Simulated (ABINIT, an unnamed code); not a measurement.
# MgF2 (Sellaite): one start, several treatments of the self-energy

Aim: compare treatments of exchange, screening and correlation for the gap of MgF2 (Sellaite).

Main program and level: ABINIT 10.8.3; PBEsol and many-body steps on it, plane waves.

## (1) The starting structure

Symmetry: P4_2/mnm, No. 136, tetragonal system. Conventional cell: a = 4.625 Å, b = 4.625 Å, c = 3.052 Å, α = 90.00°, β = 90.00°, γ = 90.00°. Mg has 6 F at 1.98 to 2.00 Å nearest. Nearest to F lie 3 Mg at 1.98 to 2.00 Å. Farther neighbours and most contacts between anions are not listed.

The cell and positions come from the Crystallography Open Database and are kept as given unless a step says otherwise.

## (2) Empty states on the mesh, 2×2×4 mesh, 138 bands

This step: ABINIT 10.8.3; DFT, PBEsol, plane waves, norm-conserving pseudopotentials.

The sums over transitions need many empty states on a uniform mesh; this step solves for them.

The input, run.abi:

```
acell 3*1.0 Angstrom
rprim 
  4.625000000000 0.000000000000 0.000000000000
  0.000000000000 4.625000000000 0.000000000000
  0.000000000000 0.000000000000 3.052000000000
ntypat 2
znucl 12 9
natom 6
typat 1 1 2 2 2 2
xred 
  0.000000000000 0.000000000000 0.000000000000
  0.500000000000 0.500000000000 0.500000000000
  0.303000000000 0.303000000000 0.000000000000
  0.197000000000 0.803000000000 0.500000000000
  0.697000000000 0.697000000000 0.000000000000
  0.803000000000 0.197000000000 0.500000000000
pp_dirpath "pseudos"
pseudos "Mg.upf, F.upf"
ecut 38
ngkpt 2 2 4
nshiftk 1
shiftk 0 0 0
kptopt 1
chksymbreak 0
irdden 1
istwfk *1
nband 138
prtvol 0
optdriver 6
gwr_task "HDIAGO"
paral_kgb 0
occopt 1
indata_prefix "in"
outdata_prefix "out"
tmpdata_prefix "tmp"
```

Started as:

```console
> OMP_NUM_THREADS=1 mpirun -n 4 abinit run.abi > log
```

Output:

```text
.Version 10.8.3 of ABINIT. v10.8.2 released Aug 2026.

 Symmetries : space group P4_2/m n m (#136); Bravais tP (primitive tetrag.)
[... echo of the input left out ...]
== DATASET  1 ==================================================================
-   mpi_nproc: 4, omp_nthreads: 1 (-1 if OMP is not activated)

--- !DatasetInfo
iteration_state: {dtset: 1, }
dimensions: {natom: 6, nkpt: 9, mband: 138, nsppol: 1, nspinor: 1, nspden: 1, mpw: 4960, }
cutoff_energies: {ecut:  38.0, pawecutdg:  -1.0, }
[...]
Direct band gap semiconductor
 Fundamental gap:     6.970 (eV)
   VBM:    -0.021 (eV) at k: [ 0.0000E+00,  0.0000E+00,  0.0000E+00]
   CBM:     6.950 (eV) at k: [ 0.0000E+00,  0.0000E+00,  0.0000E+00]
 Direct gap:         6.970 (eV) at k: [ 0.0000E+00,  0.0000E+00,  0.0000E+00]

== END DATASET(S) ==============================================================
================================================================================

 -outvars: echo values of variables after computation  --------
           etotal      0.0000000000E+00
            nband         138
             nkpt           9
          spgroup         136
 [... the other variables as echoed above ...]

 Calculation completed.
```

Run time: 5.8 min. Hardware: 4 MPI ranks of Arm Neoverse N1, shared host; peak memory 5.4 GiB.

Numbers from this step:

| Property | Result |
| --- | --- |
| gap | 6.970 eV |
| k of the valence top | 0, 0, 0 |
| k of the conduction bottom | 0, 0, 0 |
| least direct gap | 6.970 eV |
| k points computed | 9 |
| lowest point of the top converged band, above the valence top | 76.0978 eV |

On this mesh the gap is 6.970 eV.

The density comes from a self-consistent run that is not shown.

## (3) Screening, 2×2×4 mesh, 67 bands, screening to 114.3 eV

The RPA dielectric matrix is built and inverted for each q.

This step: RPA screening on PBEsol, plane waves, norm-conserving pseudopotentials.

Changes to run.abi since step 2:

```diff
@@ -24,10 +24,11 @@
 chksymbreak 0
-irdden 1
 istwfk *1
-nband 138
-prtvol 0
-optdriver 6
-gwr_task "HDIAGO"
-paral_kgb 0
 occopt 1
+irdwfk 1
+optdriver 3
+nband 67
+ecuteps 4.2
+inclvkb 2
+awtr 1
+symchi 1
 indata_prefix "in"
```

Output:

```text
.Version 10.8.3 of ABINIT. v10.8.2 released Aug 2026.

 Symmetries : space group P4_2/m n m (#136); Bravais tP (primitive tetrag.)
[... echo of the input left out ...]
== DATASET  1 ==================================================================
-   mpi_nproc: 4, omp_nthreads: 1 (-1 if OMP is not activated)

--- !DatasetInfo
iteration_state: {dtset: 1, }
dimensions: {natom: 6, nkpt: 9, mband: 67, nsppol: 1, nspinor: 1, nspden: 1, mpw: 4960, }
cutoff_energies: {ecut:  38.0, pawecutdg:  -1.0, }
electrons: {nelect:   4.80000000E+01, charge:   0.00000000E+00, occopt:   1.00000000E+00, tsmear:   1.00000000E-02, }

 SCREENING: Calculation of the susceptibility and dielectric matrices

 Based on a program developped by R.W. Godby, V. Olevano, G. Onida, and L. Reining.
 Incorporated in ABINIT by V. Olevano, G.-M. Rignanese, and M. Torrent.
.Using double precision arithmetic ; gwpc =  8

[... cell and pseudopotentials left out ...]
--------------------------------------------------------------------------------

 ==== K-mesh for the wavefunctions ====
 Number of points in the irreducible wedge :     9
[... list of points left out ...]
 Together with 16 symmetry operations and time-reversal symmetry
 yields    16 points in the full Brillouin Zone.

 ==== Q-mesh for the screening function ====
 Number of points in the irreducible wedge :     9
[... list of points left out ...]
 Together with 16 symmetry operations and time-reversal symmetry
 yields    16 points in the full Brillouin Zone.

 setmesh: FFT mesh size selected  =    36x   36x   24
          total number of points  =        31104

 vcoul_init : cutoff-mode = AUXILIARY_FUNCTION
 q-points for optical limit:   1
     1)      0.000010    0.000020    0.000030

- screening: taking advantage of time-reversal symmetry
- Maximum band index for partially occupied states nbvw = 24
- Remaining bands to be divided among processors   nbcw = 43
- Number of bands treated by each node ~10

 Number of electrons calculated from density =   48.0000; Expected =   48.0000
 average of density, n =  0.108952
 r_s =    1.2988
 omega_plasma =   31.8401 [eV]

 calculating chi0 at frequencies [eV] :
  1    0.000000E+00    0.000000E+00
  2    0.000000E+00    3.184006E+01

--------------------------------------------------------------------------------
  q-point number  1        q = ( 0.000000, 0.000000, 0.000000) [r.l.u.]
--------------------------------------------------------------------------------
[... chi0 elements left out ...]
 For q-point:  0.000010 0.000020 0.000030
  dielectric constant =   1.9492
  dielectric constant without local fields =   2.0268

  Average fulfillment of the sum rule on Im[epsilon] for q-point    1 :     27.93  [%]
[... wings left out ...]
  q-point number  2        q = ( 0.500000, 0.000000, 0.000000) [r.l.u.]
--------------------------------------------------------------------------------
[... chi0 elements left out ...]
  Average fulfillment of the sum rule on Im[epsilon] for q-point    2 :     35.57  [%]

 [... 7 further q-points ...]
```

Elapsed: 37 s, on 4 MPI ranks; peak memory 1.1 GiB; 2.4 min of CPU time.

Numbers from this step:

* ε∞ with local fields, on this mesh, along the program's q direction: 1.949
* the same without local fields: 2.027
* plasma frequency: 31.84 eV
* plane waves in the screening matrix: 181

Local fields lower ε∞ by 4 %. On a Γ-centred mesh this coarse the value itself is usually too large, while a short band sum pulls it down.

## (4) G0W0, Godby-Needs plasmon pole

The self-energy is evaluated for the states that the input lists, and the levels follow from it, in one-shot runs by the linearised quasiparticle equation.

This step: G0W0 on PBEsol, plane waves, norm-conserving pseudopotentials.

Changes to run.abi since step 3:

```diff
@@ -27,8 +27,15 @@
 irdwfk 1
-optdriver 3
+optdriver 4
 nband 67
+gwcalctyp 0
+ecutsigx 38
+symsigma 1
+nkptgw 1
+kptgw 
+  0.0000000000 0.0000000000 0.0000000000
+bdgw 
+  22 27
 ecuteps 4.2
-inclvkb 2
-awtr 1
-symchi 1
+irdscr 1
+ppmodel 1
 indata_prefix "in"
```

Output:

```text
.Version 10.8.3 of ABINIT. v10.8.2 released Aug 2026.

 Symmetries : space group P4_2/m n m (#136); Bravais tP (primitive tetrag.)
[... echo of the input left out ...]
== DATASET  1 ==================================================================
-   mpi_nproc: 4, omp_nthreads: 1 (-1 if OMP is not activated)

--- !DatasetInfo
iteration_state: {dtset: 1, }
dimensions: {natom: 6, nkpt: 9, mband: 67, nsppol: 1, nspinor: 1, nspden: 1, mpw: 4960, }
cutoff_energies: {ecut:  38.0, pawecutdg:  -1.0, }
electrons: {nelect:   4.80000000E+01, charge:   0.00000000E+00, occopt:   1.00000000E+00, tsmear:   1.00000000E-02, }

 SIGMA: Calculation of the GW corrections

 Based on a program developped by R.W. Godby, V. Olevano, G. Onida, and L. Reining.
 Incorporated in ABINIT by V. Olevano, G.-M. Rignanese, and M. Torrent.
.Using double precision arithmetic ; gwpc =  8

[... cell and pseudopotentials left out ...]
--------------------------------------------------------------------------------

 ==== K-mesh for the wavefunctions ====
 Number of points in the irreducible wedge :     9
[... list of points left out ...]
 Together with 16 symmetry operations and time-reversal symmetry
 yields    16 points in the full Brillouin Zone.

 ==== Q-mesh for screening function ====
 Number of points in the irreducible wedge :     9
[... list of points left out ...]
 Together with 16 symmetry operations and time-reversal symmetry
 yields    16 points in the full Brillouin Zone.

 vcoul_init : cutoff-mode = AUXILIARY_FUNCTION
 q-points for optical limit:   1
     1)      0.000010    0.000020    0.000030
 setmesh: FFT mesh size selected  =    50x   50x   36
          total number of points  =        90000

 Number of electrons calculated from density =   48.0000; Expected =   48.0000
 average of density, n =  0.108952
 r_s =    1.2988
 omega_plasma =   31.8401 [eV]

 === KS Band Gaps ===
  >>>> For spin  1
   Minimum direct gap =   6.9702 [eV], located at k-point      :   0.0000  0.0000  0.0000
   Fundamental gap    =   6.9702 [eV], Top of valence bands at :   0.0000  0.0000  0.0000
                                       Bottom of conduction at :   0.0000  0.0000  0.0000
 SIGMA fundamental parameters:
 PLASMON POLE MODEL  1
 number of plane-waves for SigmaX                 4905
 number of plane-waves for SigmaC and W            181
 number of plane-waves for wavefunctions          4905
 number of bands                                    67
 number of independent spin polarizations            1
 number of spinorial components                      1
 number of k-points in IBZ                           9
 number of q-points in IBZ                           9
 number of symmetry operations                      16
 number of k-points in BZ                           16
 number of q-points in BZ                           16
 number of frequencies for dSigma/dE                 9
 frequency step for dSigma/dE [eV]                0.25
 number of omega for Sigma on real axis              0
 max omega for Sigma on real axis  [eV]           0.00
 zcut for avoiding poles [eV]                     0.10

 EPSILON^-1 parameters (SCR file):
 dimension of the eps^-1 matrix on file            181
 dimension of the eps^-1 matrix used               181
 number of plane-waves for wavefunctions          4905
 number of bands                                    67
 number of q-points in IBZ                           9
 number of frequencies                               2
 number of real frequencies                          1
 number of imag frequencies                          1

 matrix elements of self-energy operator (all in [eV])

 Perturbative Calculation

--- !SelfEnergy_ee
iteration_state: {dtset: 1, }
kpoint     : [   0.000,    0.000,    0.000, ]
spin       : 1
KS_gap     :    6.970
QP_gap     :   11.370
Delta_QP_KS:    4.400
data: !SigmaeeData |
     Band     E0 <VxcDFT>   SigX SigC(E0)      Z dSigC/dE  Sig(E)    E-E0       E
       22  -0.351 -22.895 -30.677   4.927   0.834  -0.199 -25.275  -2.380  -2.731
       23  -0.351 -22.895 -30.677   4.927   0.834  -0.199 -25.275  -2.380  -2.731
       24  -0.021 -22.939 -30.833   5.026   0.833  -0.201 -25.326  -2.387  -2.408
       25   6.950 -11.307  -6.574  -2.497   0.900  -0.111  -9.294   2.013   8.962
       26  12.066 -10.490  -5.054  -2.735   0.899  -0.112  -8.062   2.428  14.494
       27  12.066 -10.490  -5.054  -2.735   0.899  -0.112  -8.062   2.428  14.494

== END DATASET(S) ==============================================================
================================================================================

 -outvars: echo values of variables after computation  --------
           etotal      0.0000000000E+00
            nband          67
             nkpt           9
          spgroup         136
 [... the other variables as echoed above ...]

 Calculation completed.
```

It took 6.7 s on 4 MPI ranks; peak memory 0.81 GiB; 27 s of CPU time.

Numbers from this step:

- G0W0 gap on the points computed: 11.37 eV
- starting gap on the mesh: 6.970 eV
- k of the valence top: 0, 0, 0
- k of the conduction bottom: 0, 0, 0
- Z at the valence top: 0.833
- Z at the conduction bottom: 0.9
- least direct G0W0 gap on the computed points: 11.37 eV

The gap on the mesh goes from 6.97 eV to 11.37 eV, a correction of +4.40 eV.

## (5) G0W0, Engel-Farid plasmon pole

Changes to run.abi since step 4:

```diff
@@ -39,3 +39,3 @@
 irdscr 1
-ppmodel 1
+ppmodel 4
 indata_prefix "in"
```

Output:

```text
.Version 10.8.3 of ABINIT. v10.8.2 released Aug 2026.

 Symmetries : space group P4_2/m n m (#136); Bravais tP (primitive tetrag.)
[... echo of the input left out ...]
== DATASET  1 ==================================================================
-   mpi_nproc: 4, omp_nthreads: 1 (-1 if OMP is not activated)

--- !DatasetInfo
iteration_state: {dtset: 1, }
dimensions: {natom: 6, nkpt: 9, mband: 67, nsppol: 1, nspinor: 1, nspden: 1, mpw: 4960, }
cutoff_energies: {ecut:  38.0, pawecutdg:  -1.0, }
electrons: {nelect:   4.80000000E+01, charge:   0.00000000E+00, occopt:   1.00000000E+00, tsmear:   1.00000000E-02, }

 SIGMA: Calculation of the GW corrections

 Based on a program developped by R.W. Godby, V. Olevano, G. Onida, and L. Reining.
 Incorporated in ABINIT by V. Olevano, G.-M. Rignanese, and M. Torrent.
.Using double precision arithmetic ; gwpc =  8

[... cell and pseudopotentials left out ...]
--------------------------------------------------------------------------------

 ==== K-mesh for the wavefunctions ====
 Number of points in the irreducible wedge :     9
[... list of points left out ...]
 Together with 16 symmetry operations and time-reversal symmetry
 yields    16 points in the full Brillouin Zone.

 ==== Q-mesh for screening function ====
 Number of points in the irreducible wedge :     9
[... list of points left out ...]
 Together with 16 symmetry operations and time-reversal symmetry
 yields    16 points in the full Brillouin Zone.

 vcoul_init : cutoff-mode = AUXILIARY_FUNCTION
 q-points for optical limit:   1
     1)      0.000010    0.000020    0.000030
 setmesh: FFT mesh size selected  =    50x   50x   36
          total number of points  =        90000

 Number of electrons calculated from density =   48.0000; Expected =   48.0000
[...]
number of k-points in BZ                           16
 number of q-points in BZ                           16
 number of frequencies for dSigma/dE                 9
 frequency step for dSigma/dE [eV]                0.25
 number of omega for Sigma on real axis              0
 max omega for Sigma on real axis  [eV]           0.00
 zcut for avoiding poles [eV]                     0.10

 EPSILON^-1 parameters (SCR file):
 dimension of the eps^-1 matrix on file            181
 dimension of the eps^-1 matrix used               181
 number of plane-waves for wavefunctions          4905
 number of bands                                    67
 number of q-points in IBZ                           9
 number of frequencies                               2
 number of real frequencies                          1
 number of imag frequencies                          1

 matrix elements of self-energy operator (all in [eV])

 Perturbative Calculation

--- !SelfEnergy_ee
iteration_state: {dtset: 1, }
kpoint     : [   0.000,    0.000,    0.000, ]
spin       : 1
KS_gap     :    6.970
QP_gap     :   11.373
Delta_QP_KS:    4.402
data: !SigmaeeData |
     Band     E0 <VxcDFT>   SigX SigC(E0)      Z dSigC/dE  Sig(E)    E-E0       E
       22  -0.351 -22.895 -30.677   4.941   0.856  -0.169 -25.326  -2.430  -2.781
       23  -0.351 -22.895 -30.677   4.941   0.856  -0.169 -25.326  -2.430  -2.781
       24  -0.021 -22.939 -30.833   5.043   0.854  -0.171 -25.375  -2.436  -2.456
       25   6.950 -11.307  -6.574  -2.583   0.915  -0.093  -9.340   1.967   8.916
       26  12.066 -10.490  -5.054  -2.786   0.915  -0.092  -8.064   2.426  14.492
       27  12.066 -10.490  -5.054  -2.786   0.915  -0.092  -8.064   2.426  14.492

== END DATASET(S) ==============================================================
================================================================================

 -outvars: echo values of variables after computation  --------
           etotal      0.0000000000E+00
            nband          67
             nkpt           9
          spgroup         136
 [... the other variables as echoed above ...]

 Calculation completed.
```

It took 5.4 s on 4 MPI ranks; peak memory 0.69 GiB.

Numbers from this step:

* G0W0 gap on the points computed: 11.37 eV
* starting gap on the mesh: 6.970 eV
* k of the valence top: 0, 0, 0
* k of the conduction bottom: 0, 0, 0
* Z at the valence top: 0.854
* Z at the conduction bottom: 0.915
* least direct G0W0 gap on the computed points: 11.37 eV

Against G0W0 in ABINIT (2×2×4 mesh, 67 bands, screening to 114.3 eV, Godby-Needs plasmon pole), the gap moves by +0.002 eV.

## (6) G0W0, Hybertsen-Louie plasmon pole

Changes to run.abi since step 5:

```diff
@@ -39,3 +39,3 @@
 irdscr 1
-ppmodel 4
+ppmodel 2
 indata_prefix "in"
```

Output:

```text
.Version 10.8.3 of ABINIT. v10.8.2 released Aug 2026.

 Symmetries : space group P4_2/m n m (#136); Bravais tP (primitive tetrag.)
[... echo of the input left out ...]
== DATASET  1 ==================================================================
-   mpi_nproc: 4, omp_nthreads: 1 (-1 if OMP is not activated)

--- !DatasetInfo
iteration_state: {dtset: 1, }
dimensions: {natom: 6, nkpt: 9, mband: 67, nsppol: 1, nspinor: 1, nspden: 1, mpw: 4960, }
cutoff_energies: {ecut:  38.0, pawecutdg:  -1.0, }
[...]
25   6.950 -11.307  -6.574  -2.756   0.938  -0.067  -9.454   1.853   8.803
       26  12.066 -10.490  -5.054  -2.874   0.938  -0.066  -8.087   2.403  14.469
       27  12.066 -10.490  -5.054  -2.874   0.938  -0.066  -8.087   2.403  14.469

== END DATASET(S) ==============================================================
================================================================================

 -outvars: echo values of variables after computation  --------
           etotal      0.0000000000E+00
            nband          67
             nkpt           9
          spgroup         136
 [... the other variables as echoed above ...]

 Calculation completed.
```

Run time: 6.6 s. Hardware: 4 MPI ranks; peak memory 0.8 GiB; 26 s of CPU time.

Numbers from this step:

| Quantity | Value |
| --- | --- |
| G0W0 gap on the points computed | 11.94 eV |
| starting gap on the mesh | 6.970 eV |
| k of the valence top | 0, 0, 0 |
| k of the conduction bottom | 0, 0, 0 |
| least direct G0W0 gap on the computed points | 11.94 eV |

Against G0W0 in ABINIT (2×2×4 mesh, 67 bands, screening to 114.3 eV, Godby-Needs plasmon pole), the gap moves by +0.566 eV.

## (7) One-shot COHSEX

This step: one-shot COHSEX on PBEsol, plane waves, norm-conserving pseudopotentials.

Changes to run.abi since step 6:

```diff
@@ -29,3 +29,3 @@
 nband 67
-gwcalctyp 0
+gwcalctyp 7
 ecutsigx 38
@@ -39,3 +39,2 @@
 irdscr 1
-ppmodel 2
 indata_prefix "in"
```

Output:

```text
.Version 10.8.3 of ABINIT. v10.8.2 released Aug 2026.

 Symmetries : space group P4_2/m n m (#136); Bravais tP (primitive tetrag.)
[... echo of the input left out ...]
== DATASET  1 ==================================================================
-   mpi_nproc: 4, omp_nthreads: 1 (-1 if OMP is not activated)

--- !DatasetInfo
iteration_state: {dtset: 1, }
dimensions: {natom: 6, nkpt: 9, mband: 67, nsppol: 1, nspinor: 1, nspden: 1, mpw: 4960, }
cutoff_energies: {ecut:  38.0, pawecutdg:  -1.0, }
[...]
25   6.950 -11.307  -6.574  -3.279   1.000   0.000  -9.854   1.453   8.403
       26  12.066 -10.490  -5.054  -3.586   1.000   0.000  -8.640   1.851  13.917
       27  12.066 -10.490  -5.054  -3.586   1.000   0.000  -8.640   1.851  13.917

== END DATASET(S) ==============================================================
================================================================================

 -outvars: echo values of variables after computation  --------
           etotal      0.0000000000E+00
            nband          67
             nkpt           9
          spgroup         136
 [... the other variables as echoed above ...]

 Calculation completed.
```

Run time: 4.1 s. Hardware: 4 MPI ranks; peak memory 0.75 GiB.

This step gave:

- quasiparticle gap on the points computed: 12.75 eV
- starting gap on the mesh: 6.970 eV
- k of the valence top: 0, 0, 0
- k of the conduction bottom: 0, 0, 0
- least direct quasiparticle gap on the computed points: 12.75 eV

Against G0W0 in ABINIT (2×2×4 mesh, 67 bands, screening to 114.3 eV, Godby-Needs plasmon pole), the gap moves by +1.384 eV.

[end of part 1 of 2]

[Paths, hosts, dates, memory and timing lines, banners, echoed tables and standing remarks are left out of the program output.]

[Logs are printed without paths, hosts, clocks, repeated set-up lines and the standing remarks that a program may print on its own settings, such as how far it seeks lower states.]

[Runs of the session that timed out or met a known fault of the program may be left out.]

[Hosts, paths, dates, database ids (printed as entryN), source tags and the programs' standing remarks are cut or masked in the printed files.]

[G0W0 gaps are taken among the corrected bands and points alone; a level outside them can change the order at an edge.]

[Where the unnamed code stands beside ABINIT at settings called matched, ABINIT's density can come from a denser mesh and the files from another edition; pairs whose starting gaps differed by over 0.03 eV were left out, so agreement reads better than it is.]
